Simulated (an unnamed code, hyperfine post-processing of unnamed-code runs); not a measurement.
# Fermi-contact shifts in LiFePO4, part 2 of 2

Aim: the shifts that the unpaired electrons of Fe give to the NMR lines of 7Li, 31P and 17O in LiFePO4 at 298 K.

DFT, PBEsol+U, plane-wave PAW, default files, collinear spin, scalar-relativistic.

So far. Step 2 (The ferromagnetic state): Spin density in the ac plane at fractional y = 0.250, with atoms of P and O and Li within 0.2 Å of it.

### Step 3. Spin flips

Above the ordering point the moments are not free: their couplings set the Weiss constant, which scales every shift. Reversing one ion measures these couplings, and shows at once how much of each shift that ion sends.

File input.yaml:

```yaml
crystal:
  lattice:
    - [5.700603, 0.0, 0.0]
    - [0.0, 5.8588640001, 0.0]
    - [0.0, 0.0, 8.0679330001]
  atoms:
    - { symbol: Fe, position: [0.5, 0.0, 0.5], spin: -3.5 }
    - { symbol: Fe, position: [0.0, 0.0, 0.0], spin: 3.5 }
    - { symbol: Fe, position: [0.0, 0.5, 0.0], spin: 3.5 }
    - { symbol: Fe, position: [0.5, 0.5, 0.5], spin: 3.5 }
    - { symbol: P, position: [0.0, 0.2499894001, 0.629780504] }
    - { symbol: P, position: [0.5, 0.7500105999, 0.129780504] }
    - { symbol: P, position: [0.0, 0.7500105999, 0.370219496] }
    - { symbol: P, position: [0.5, 0.2499894001, 0.870219496] }
    - { symbol: O, position: [0.2231927617, 0.2500123581, 0.5137070164] }
    - { symbol: O, position: [0.7231927617, 0.7499876419, 0.0137070164] }
    - { symbol: O, position: [0.7768072383, 0.2500123581, 0.5137070164] }
    - { symbol: O, position: [0.2768072383, 0.7499876419, 0.0137070164] }
    - { symbol: O, position: [0.7768072383, 0.7499876419, 0.4862929836] }
    - { symbol: O, position: [0.2768072383, 0.2500123581, 0.9862929836] }
    - { symbol: O, position: [0.2231927617, 0.7499876419, 0.4862929836] }
    - { symbol: O, position: [0.7231927617, 0.2500123581, 0.9862929836] }
    - { symbol: O, position: [0.0, 0.9698841904, 0.2622027715] }
    - { symbol: O, position: [0.5, 0.4699198957, 0.7622268291] }
    - { symbol: O, position: [0.0, 0.4699198957, 0.7377731709] }
    - { symbol: O, position: [0.5, 0.9698841904, 0.2377972285] }
    - { symbol: O, position: [0.0, 0.5300801043, 0.2622268291] }
    - { symbol: O, position: [0.5, 0.0301158096, 0.7622027715] }
    - { symbol: O, position: [0.0, 0.0301158096, 0.7377972285] }
    - { symbol: O, position: [0.5, 0.5300801043, 0.2377731709] }
    - { symbol: Li, position: [0.75, 0.2501782572, 0.25] }
    - { symbol: Li, position: [0.25, 0.7498217428, 0.75] }
    - { symbol: Li, position: [0.25, 0.2501782572, 0.25] }
    - { symbol: Li, position: [0.75, 0.7498217428, 0.75] }
magnetization:
  spin_polarized: true
kpoints:
  mp_grid: { grid: [4, 4, 3] }
scf:
  lower_state_search: "off"
  occupations: { method: fermi_dirac, width: 0.02 }
hamiltonian:
  xc: pbesol
  hubbard: [{ species: Fe, l: d, u_eff: 4 }]
output:
  efg:
    contact_densities: true
    quadrupole_moments_barn: { O: -0.02558, Li: -0.0401 }
  forces: false
```

Started as:

```bash
$ dft run input.yaml --threads 4 --pin off --max-ram 16384MiB --backend cpu --events-out ev --progress --plain --runs-dir out
```

Log:

```text
[a pick of lines, long numbers rounded; other set-up, energy and force rows are left out]
[...]
atom   1  Fe V_zz =   -15.901413   η = 0.1102   by run symmetry: allowed
[...]
atom   2  Fe V_zz =   -15.821940   η = 0.1842   by run symmetry: allowed
[...]
atom   3  Fe V_zz =   -15.812328   η = 0.1783   by run symmetry: allowed
[...]
atom   4  Fe V_zz =   -15.937362   η = 0.1025   by run symmetry: allowed
[...]
atom   5  P  V_zz =    -0.730981   η = 0.9646   by run symmetry: allowed
[...]
atom   6  P  V_zz =    +0.720963   η = 0.9922   by run symmetry: allowed
[...]
atom   7  P  V_zz =    -0.730981   η = 0.9646   by run symmetry: allowed
[...]
atom   8  P  V_zz =    +0.720963   η = 0.9922   by run symmetry: allowed
[...]
atom   9  O  V_zz =   +10.868236   η = 0.2093   by run symmetry: allowed   C_q = -6.7222 MHz
[...]
atom  14  O  V_zz =   +10.841371   η = 0.2061   by run symmetry: allowed   C_q = -6.7056 MHz
[...]
atom  15  O  V_zz =   +10.868236   η = 0.2093   by run symmetry: allowed   C_q = -6.7222 MHz
[...]
atom  16  O  V_zz =   +10.841371   η = 0.2061   by run symmetry: allowed   C_q = -6.7056 MHz
[...]
atom  21  O  V_zz =   +10.788176   η = 0.1819   by run symmetry: allowed   C_q = -6.6727 MHz
[...]
atom  22  O  V_zz =   +10.780006   η = 0.1822   by run symmetry: allowed   C_q = -6.6677 MHz
[...]
atom  23  O  V_zz =   +10.782130   η = 0.1795   by run symmetry: allowed   C_q = -6.6690 MHz
[...]
atom  24  O  V_zz =   +10.777058   η = 0.1793   by run symmetry: allowed   C_q = -6.6658 MHz
[...]
atom  25  Li V_zz =    +0.228597   η = 0.0733   by run symmetry: allowed   C_q = -0.2217 MHz
[...]
atom  26  Li V_zz =    +0.228597   η = 0.0733   by run symmetry: allowed   C_q = -0.2217 MHz
[...]
atom  27  Li V_zz =    +0.228597   η = 0.0733   by run symmetry: allowed   C_q = -0.2217 MHz
[...]
atom  28  Li V_zz =    +0.228597   η = 0.0733   by run symmetry: allowed   C_q = -0.2217 MHz
[...]
Occupation matrices written to <dir>
```

Elapsed: 80 s, on 4 threads of Arm Neoverse V1, shared host; peak memory 2 GiB.

The parallel state has -30550.4792 eV at zero smearing. Each flip reverses one ion with all its periodic images. It gives an energy and, by half the change of the contact field, the share of that set of ions in each shift at 298 K (ppm; atoms of one site can get unlike shares):

```
atom reversed  energy (eV)  change (meV)   Li            P         O(1)                       O(2)
          Fe1  -30550.5064         -27.1  -61  2400 / 3180  478 / 14900  -222 / -130 / 937 / 14700
          Fe3  -30550.5064         -27.1  -61  2390 / 3190  477 / 14900  -221 / -132 / 938 / 14700
```

In mean-field theory Θ = ΔE (S + 1) / (6 S k_B), as a plain mean over the flips, not weighted by how often each ion occurs: Θ = -79 K. Couplings between an ion and its own images are missing, but in this cell they lie beyond the nearest magnetic neighbours. Θ = 0 is used for the shifts.

### Step 4. Other levels of theory

Spin transfer to the ligands hangs on how far the functional delocalises the open shell, so other levels show how much the fields depend on it.

Contact fields (T) with all moments parallel; times on 4 threads of Arm Neoverse V1, shared host. Each level takes the cutoff that its files ask for.

```
            level  moment (μB)     time       Li     P  O(1)  O(2)
PBEsol +U Fe 4 eV        16.00     63 s  -0.0540  2.48  6.81  3.39
           r2SCAN        16.00  1.9 min  -0.0931  1.99  8.40  4.14
PBEsol +U Fe 3 eV        16.00     52 s  -0.0609  2.50  7.14  3.55
```

### Step 5. Shifts at temperature

The shift is δ = B · g μB (S + 1) / (3 k_B (T − Θ)) with g = 2; at 298 K and Θ = 0 K one tesla gives 4508 ppm. The anisotropy is a sum over point dipoles on the Fe ions, scaled alike; on atoms bound to Fe, spin in their own p shell adds an anisotropy that this leaves out.

```
site  nucleus  δ_iso (ppm)  with the calculated Θ  reduced anisotropy (ppm)  asymmetry
  Li      7Li         -243                   -193                      2860       0.66
   P      31P        11200                   8840                      -805       0.86
O(1)      17O        30700                  24300                     -3060       0.29
O(2)      17O        15300                  12100                      3190       0.08
```

The reduced anisotropy is δ_zz − δ_iso, with zz the principal value farthest from δ_iso. The Weiss constant adds its own doubt: exchange couplings from semilocal functionals with a U can miss even their sign, and a Θ lower by 100 K would lower every shift by 25 %.

7Li MAS at 4.7 T (77.8 MHz), 62.5 kHz, 298 K; contact and dipolar shift alone, no orbital or quadrupolar part; lines under 1.5 % of the strongest are left out. NMR lines, with heights relative to the strongest:

```
position (ppm)      label  intensity
       -3457.7      Li -4        3.0
       -2654.1      Li -3         14
       -1850.6      Li -2         42
       -1047.0      Li -1        100
        -243.4  Li centre         64
         560.2      Li +1         55
        1363.8      Li +2         45
        2167.3      Li +3         21
        2970.9      Li +4        6.0
```

31P MAS at 4.7 T (81.1 MHz), 62.5 kHz, 298 K; contact and dipolar shift alone, no orbital or quadrupolar part; lines under 1.5 % of the strongest are left out. Lines of the NMR spectrum (strongest = 100):

```
position (ppm)     label  intensity
        9629.4      P -2        1.7
       10400.2      P -1        9.4
       11171.1  P centre        100
       11941.9      P +1         10
```

### Step 6. Outcome

| Quantity | Value |
| --- | --- |
| spin of Fe | 2.00 |
| Weiss constant, mean field (rough, not used) | -79 K |
| 7Li contact shift at 298 K, Θ = 0 K | -243 ppm |
| 31P contact shift at 298 K, Θ = 0 K | 11200 ppm |
| 17O contact shift at 298 K, Θ = 0 K | 30700, 15300 ppm |

At 298 K the Fe moments shift 7Li on Li by -243 ppm, 31P on P by 11200 ppm, 17O on O(1) by 30700 ppm and 17O on O(2) by 15300 ppm, scaled with a pure Curie law. No measured Weiss constant is at hand, and the one from single flips is too rough to scale with, so the shifts are given for a pure Curie law; each 30 K of Θ would move them by about 10 %. The calculated Θ of -79 K would multiply them by 0.79. Over the levels shown that keep the moment, the field at Li runs from -0.0931 T (r2SCAN) to -0.0540 T (PBEsol +U Fe 4 eV). 1 further run of this session (trial settings, or flips that did not finish) is not shown. The shift of Li is negative: the spin density at the nucleus is opposite to the Fe moments, the mark of spin polarisation outweighing delocalisation. All this holds only well above the ordering temperature and the strongest exchange, neither of which is computed. The orbital (chemical) shift and the pseudocontact shift from g anisotropy are not included. The moment is taken as spin only; Fe in this state can carry an orbital part, which raises the real effective moment. For anions bound to the magnetic ion the point-dipole anisotropy lacks the spin in their own p orbitals, and their lines are broad and relax fast. The dipole sum is for a spherical crystallite; bulk susceptibility, which broadens real lines, and quadrupolar couplings are left out.

[Logs are printed without paths, hosts, clocks, repeated set-up lines and the standing remarks that a program may print on its own settings, such as how far it seeks lower states.]

[Hosts, paths, dates, database ids (printed as entryN), source tags and the programs' standing remarks are cut or masked in the printed files.]
